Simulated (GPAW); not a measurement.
# Ba2HN: optical spectrum from first principles

Wanted: where Ba2HN starts to absorb, how strongly, and its refractive index.

Method: DFT, LDA, plane-wave PAW (GPAW data sets), scalar-relativistic, RPA, optical limit, in GPAW 26.7.0.

**1. Set-up**

Symmetry: R-3m, No. 166, trigonal system. Conventional cell: a = 4.026 Å, b = 4.026 Å, c = 20.493 Å, α = 90.00°, β = 90.00°, γ = 120.00°. Ba has 3 N at 2.77 Å and 3 H at 3.01 Å nearest. Nearest to N lie 6 Ba at 2.77 Å. Nearest to H lie 6 Ba at 3.01 Å. Farther neighbours and most contacts between anions are not listed.

As a file:

```
Ba N H
1.0
     2.01300    1.16221    6.83100
    -2.01300    1.16221    6.83100
     0.00000   -2.32441    6.83100
Ba N H
2 1 1
Direct
  0.75996 0.75996 0.75996
  0.24004 0.24004 0.24004
  0.50000 0.50000 0.50000
  0.00000 0.00000 0.00000
```

**2. Ground state**

The self-consistent density comes first; it also tells whether there is a gap, which decides the occupations and the need for a Drude term.

This step: DFT, LDA, plane-wave PAW (GPAW data sets), scalar-relativistic, ground state (GPAW 26.7.0).

Input file gs.py:

```python
from ase import Atoms
from ase.dft.bandgap import bandgap
from gpaw import GPAW, PW, FermiDirac

atoms = Atoms(['Ba', 'Ba', 'N', 'H'],
              cell=[[2.013000000018, 1.162206091889, 6.831000000000],
                    [-2.013000000018, 1.162206091889, 6.831000000000],
                    [0.000000000000, -2.324412183779, 6.831000000000]],
              scaled_positions=[[0.759960000000, 0.759960000000, 0.759960000000],
                                [0.240040000000, 0.240040000000, 0.240040000000],
                                [0.500000000000, 0.500000000000, 0.500000000000],
                                [0.000000000000, 0.000000000000, 0.000000000000]],
              pbc=[True, True, True])
atoms.calc = GPAW(mode=PW(500), xc='LDA', kpts={'size': (7, 7, 7), 'gamma': True},
                  occupations=FermiDirac(0.05), maxiter=150, txt='gs.txt')
print('energy (eV)', atoms.get_potential_energy())
print('Fermi level (eV)', atoms.calc.get_fermi_level())
print('valence electrons', atoms.calc.get_number_of_electrons())
print('gap (eV)', bandgap(atoms.calc, output=None)[0])
print('direct gap (eV)', bandgap(atoms.calc, direct=True, output=None)[0])
atoms.calc.write('gs.gpw')
```

Run with:

```bash
> OMP_NUM_THREADS=1 python gs.py
```

Numbers of over 12 decimals in the logs are rounded to 6 here.

The log of the run:

```text
__  _  _
 | _ |_)|_||  |
 |__||  | ||/\| - 26.7.0

Versions:
  Python: 3.12.14
  ASE:    3.29.0
  Numpy:  2.5.5
  Scipy:  1.18.1
  Libxc:  7.0.0

Input parameters:
  mode=PW(ecut=500.0),
  kpts=MonkhorstPack(size=(7, 7, 7), gamma=True),
  maxiter=150,
  occupations=Occupations(name='fermi-dirac', width=0.05, fixmagmom=False),
  xc=XC(name='LDA')

Diagonalizing LCAO Hamiltonian
Converting LCAO to pw mode

       Ba

       N

       Ba

       H

Atoms  # Å, Bohr magnetons
|   | symbol |        x |         y |         z |    initial magnetic moments |
| 0 |     Ba | 0.000000 | -0.000000 | 15.573860 | ( 0.0000,  0.0000,  0.0000) |
| 1 |     Ba | 0.000000 | -0.000000 |  4.919140 | ( 0.0000,  0.0000,  0.0000) |
| 2 |      N | 0.000000 | -0.000000 | 10.246500 | ( 0.0000,  0.0000,  0.0000) |
| 3 |      H | 0.000000 |  0.000000 |  0.000000 | ( 0.0000,  0.0000,  0.0000) |

Unit cell  # Å
| periodic |         x |         y |        z |  lengths |    angles |
|      yes |  2.013000 |  1.162206 | 6.831000 | 7.215639 | 32.398359 |
|      yes | -2.013000 |  1.162206 | 6.831000 | 7.215639 | 32.398359 |
|      yes |  0.000000 | -2.324412 | 6.831000 | 7.215639 | 32.398359 |

Number of symmetries: 12
Symmetry operations  # r_c * U_cc + t_c -> r_c
|    | kind |            matrix            |
|  0 |  E   |  1, 0, 0,  0, 1, 0,  0, 0, 1 |
|  1 |  σ   |  1, 0, 0,  0, 0, 1,  0, 1, 0 |
|  2 |  σ   |  0, 1, 0,  1, 0, 0,  0, 0, 1 |
|  3 |  C3  |  0, 1, 0,  0, 0, 1,  1, 0, 0 |
|  4 |  C3  |  0, 0, 1,  1, 0, 0,  0, 1, 0 |
|  5 |  σ   |  0, 0, 1,  0, 1, 0,  1, 0, 0 |
|  6 |  C2  |  0, 0,-1,  0,-1, 0, -1, 0, 0 |
|  7 |  S6  |  0, 0,-1, -1, 0, 0,  0,-1, 0 |
|  8 |  S6  |  0,-1, 0,  0, 0,-1, -1, 0, 0 |
|  9 |  C2  |  0,-1, 0, -1, 0, 0,  0, 0,-1 |
| 10 |  C2  | -1, 0, 0,  0, 0,-1,  0,-1, 0 |
| 11 |  i   | -1, 0, 0,  0,-1, 0,  0, 0,-1 |

BZ-sampling:
  Number of BZ points: 343
  Number of IBZ points: 44

  Monkhorst-Pack size: [7, 7, 7]
  Monkhorst-Pack shift: [0, 0, 0]

K-points  # in reciprocal-cell coordinates
|     |                                coordinates |     weight |
|   0 | (  0.00000000,   0.00000000,   0.00000000) | 0.00291545 |
|   1 | (  0.14285714,   0.00000000,  -0.14285714) | 0.01749271 |
|   2 | (  0.14285714,   0.00000000,   0.00000000) | 0.01749271 |
|   3 | (  0.14285714,   0.14285714,  -0.14285714) | 0.01749271 |
|   4 | (  0.14285714,   0.14285714,   0.00000000) | 0.01749271 |
|   5 | (  0.14285714,   0.14285714,   0.14285714) | 0.00583090 |
|   6 | (  0.28571429,  -0.14285714,  -0.14285714) | 0.01749271 |
|   7 | (  0.28571429,   0.00000000,  -0.28571429) | 0.01749271 |
|   8 | (  0.28571429,   0.00000000,  -0.14285714) | 0.03498542 |
|   9 | (  0.28571429,   0.00000000,   0.00000000) | 0.01749271 |
| ... |                                            |            |
|  43 | (  0.42857143,   0.42857143,   0.42857143) | 0.00583090 |

Plane wave coefficients: 2464
Cutoff: 500.0 eV

Spin-components: 1 (collinear spins)
Bands:           15
Projectors:      20
Spin-degeneracy: 2
Datatype:        complex128

Parallelization:
  kpt:    1
  domain: 1
  band:   1

Density:
  Valence electrons: 26.0
  Components: 1
  Grid points: [40 40 40]
  Charge: 0.0  # |e|

Potential:
  Grid points: [40 40 40]

species:
  Ba:
    name:    Barium
    id:
    Z:       56.0
    valence: 10
    core:    46
    charge:  0.0  # [|e|]
    compensation charges:
      type: gauss
      rc: 0.37  # [Å]
      lmax: 2
    cutoffs:
      filter: 2.06  # [Å]
      core: 2.33  # [Å]
    projectors
    | kind |    occ | energy [eV] | rcut [Å] |
    |   5s |  2.000 |     -33.774 |    1.164 |
    |   6s |  2.000 |      -3.346 |    1.164 |
    |   5p |  6.000 |     -18.813 |    1.164 |
    |    p |        |       0.000 |    1.164 |
    |    d |        |       0.000 |    1.164 |
    |    d |        |      27.211 |    1.164 |

    Using partial waves for Ba as LCAO basis

  N:
    name:    Nitrogen
    id:
    Z:       7.0
    valence: 5
    core:    2
    charge:  0.0  # [|e|]
    compensation charges:
      type: gauss
      rc: 0.18  # [Å]
      lmax: 2
    cutoffs:
      filter: 1.11  # [Å]
      core: 0.96  # [Å]
    projectors
    | kind |    occ | energy [eV] | rcut [Å] |
    |   2s |  2.000 |     -18.420 |    0.603 |
    |   2p |  3.000 |      -7.237 |    0.529 |
    |    s |        |       8.791 |    0.603 |
    |    p |        |      19.974 |    0.529 |
    |    d |        |       0.000 |    0.577 |

    Using partial waves for N as LCAO basis

  H:
    name:    Hydrogen
    id:
    Z:       1.0
    valence: 1
    core:    0
    charge:  0.0  # [|e|]
    compensation charges:
      type: gauss
      rc: 0.15  # [Å]
      lmax: 2
    cutoffs:
      filter: 0.85  # [Å]
      core: 0.53  # [Å]
    projectors
    | kind |    occ | energy [eV] | rcut [Å] |
    |   1s |  1.000 |      -6.353 |    0.476 |
    |    s |        |      20.858 |    0.476 |
    |    p |        |       0.000 |    0.476 |

    Using partial waves for H as LCAO basis

Reference energy: -443698.550507  # eV

eigensolver:
  PPCG
  Converge bands: occupied
  niter=2

density mixing:
  MSR1-Mixer
  Pratt-step length: 0.05
  Maximum mixing coefficient: 0.75
  Old densities: 10
  SVD Regularization: 0.005
  Good broyden scale: 1.0
  Trust region scale: 1.0
  Backstep threshold: 4.0
  History deletion threshold: 6.0
  Fourier metric: weight=20.0, sigma=0.015

occupation numbers:
  Fermi-Dirac:
    width: 0.0500  # eV

poisson solver:
  ecut: 4000.0  # eV

xc functional:
  name: None

convergence criteria:
- Maximum [total energy] change in last 3 cyles: 0.0005 eV / valence electron
- Maximum integral of absolute [dens]ity change: 0.0001 electrons / valence electron
- Maximum integral of absolute [eigenst]ate change: 4e-08 eV^2 / valence electron
maximum number of iterations: 150

SCF iterations
|iter     |      energy | eigst |  dens |
|iter:   1||  -22.360626 | -0.07 |       |
|iter:   2||  -21.150929 | -1.21 | -0.82 |
|iter:   3||  -18.905468 | -0.26 | -0.88 |
|iter:   4||  -18.779236 | -1.35 | -1.27 |
|iter:   5||  -18.735127 | -2.54 | -1.52 |
|iter:   6||  -18.736163 | -2.88 | -2.12 |
|iter:   7||  -18.735455c| -3.22 | -2.54 |
|iter:   8||  -18.735389c| -4.57 | -2.98 |
|iter:   9||  -18.735395c| -5.31 | -3.59 |
|iter:  10||  -18.735391c| -6.12 | -3.85 |
|iter:  11||  -18.735391c| -7.05 | -4.49c|
|iter:  12||  -18.735391c| -7.56c| -5.01c|

Converged in 12 steps
SCF loop duration: 86.577 s (7.215 s/step)
Energy contributions relative to reference atoms: (reference = -443698.550507)

Energy contributions:
  Kinetic:           9.818573
  Coulomb:          -4.855410
  Zero:             -0.184209
  External:          0.000000
  Xc:              -23.514344
  Entropy:          -0.000004
  Spinorbit:         0.000000
  ----------------------------
  Free energy:     -18.735393
  Extrapolated:    -18.735391

dipole moment: (0.000000, 0.000000, -10.096815)  # |e|*Ang

Fermi level: 6.845
Eigenvalues  # (at kpt = [0.000, 0.000, 0.000])
| band index |      eig [eV] | occ [0-2] |
|          0 |       -20.639 |     2.000 |
|        ... |               |           |
|          5 |        -5.307 |     2.000 |
|          6 |        -5.266 |     2.000 |
|          7 |        -5.266 |     2.000 |
|          8 |        -3.588 |     2.000 |
|          9 |         3.452 |     2.000 |
|         10 |         4.739 |     2.000 |
|         11 |         5.645 |     2.000 |
|         12 |         5.645 |     2.000 |
|         13 |         9.523 |     0.000 |
|         14 |         9.567 |     0.000 |

Gap: 1.074 eV
Transition (v -> c):
  (s=0, k=27, n=12, [0.43, 0.14, -0.29]) -> (s=0, k=40, n=13, [0.43, 0.43, 0.00])
Direct/indirect transitions are different
Direct gap: 1.250 eV
Transition at: (s=0, k=39, n=12, [0.43, 0.43, -0.14])

--- standard output ---
energy (eV) -18.735391
Fermi level (eV) 6.845293
valence electrons 26.0
gap (eV) 1.074267
direct gap (eV) 1.250041
```

Wall time 91 s (1 thread of Arm Neoverse V1, shared host); peak memory 0.22 GiB.

Read-outs, printed or worked out from the files:

```
energy                 : -18.74 eV
Fermi energy           : 6.845 eV
gap on the k-mesh      : 1.074 eV
direct gap on the mesh : 1.250 eV
electrons              : 26
```

There is a gap, 1.07 eV on this mesh (points off the mesh can give less), so no carriers' term is needed.

**3. Bands for the response**

At the fixed density, many empty bands are solved on the mesh of the response, since the spectrum sums over them.

This step: DFT, LDA, plane-wave PAW (GPAW data sets), scalar-relativistic, bands at fixed density (GPAW 26.7.0).

Input file nscf.py:

```python
from ase.dft.bandgap import bandgap
from gpaw import GPAW, FermiDirac

calc = GPAW('gs.gpw').fixed_density(kpts={'size': (10, 10, 10), 'gamma': True}, nbands=65, convergence={'bands': 59},
                                    occupations=FermiDirac(0.001), txt='nscf.txt')
print('gap (eV)', bandgap(calc, output=None)[0])
print('direct gap (eV)', bandgap(calc, direct=True, output=None)[0])
print('top band over the Fermi level (eV)', min(calc.get_eigenvalues(kpt=k)[58] for k in range(len(calc.get_ibz_k_points()))) - calc.get_fermi_level())
calc.write('full.gpw', mode='all')
```

Run with:

```bash
> OMP_NUM_THREADS=1 python nscf.py
```

The log of the run:

```text
Diagonalizing LCAO Hamiltonian
Converting LCAO to pw mode
convergence criteria:
- Maximum integral of absolute [eigenst]ate change: 4e-08 eV^2 / valence electron
maximum number of iterations: 150

SCF iterations
|iter     |      energy | eigst |  dens |
|iter:   1||             | +3.76 |       |
|iter:   2||             | +2.51 |       |
|iter:   3||             | +1.41 |       |
|iter:   4||             | +0.06 |       |
|iter:   5||             | -0.95 |       |
|iter:   6||             | -1.90 |       |
|iter:   7||             | -2.57 |       |
|iter:   8||             | -3.40 |       |
|iter:   9||             | -4.04 |       |
|iter:  10||             | -4.86 |       |
|iter:  11||             | -5.49 |       |
|iter:  12||             | -6.12 |       |
|iter:  13||             | -6.58 |       |
|iter:  14||             | -6.93 |       |
|iter:  15||             | -7.29 |       |
|iter:  16||             | -7.57c|       |
SCF steps: 16
  __  _  _
 | _ |_)|_||  |
 |__||  | ||/\| - 26.7.0

Versions:
  Python: 3.12.14
  ASE:    3.29.0
  Numpy:  2.5.5
  Scipy:  1.18.1
  Libxc:  7.0.0

Input parameters:
  mode=PW(ecut=500.0),
  convergence={'bands': 59},
  gpts=array([40, 40, 40]),
  kpts=MonkhorstPack(size=(10, 10, 10), gamma=True),
  maxiter=150,
  nbands=65,
  occupations=Occupations(name='fermi-dirac', width=0.001, fixmagmom=False),
  parallel={},
  xc=XC(name='LDA')

--- standard output ---
gap (eV) 0.955762
direct gap (eV) 1.272499
top band over the Fermi level (eV) 26.620589
```

Elapsed: 19 min, on 1 thread; peak memory 0.61 GiB.

Numbers from this step:

* gap on the k-mesh: 0.9558 eV
* direct gap on the mesh: 1.272 eV

(Part 1 of 2 ends here.)

[Machine, clock and banner lines and Python warnings are left out of the logs.]

[Logs are printed without paths, hosts, clocks, repeated set-up lines and the standing remarks that a program may print on its own settings, such as how far it seeks lower states.]

[Hosts, paths, dates, database ids (printed as entryN), source tags and the programs' standing remarks are cut or masked in the printed files.]
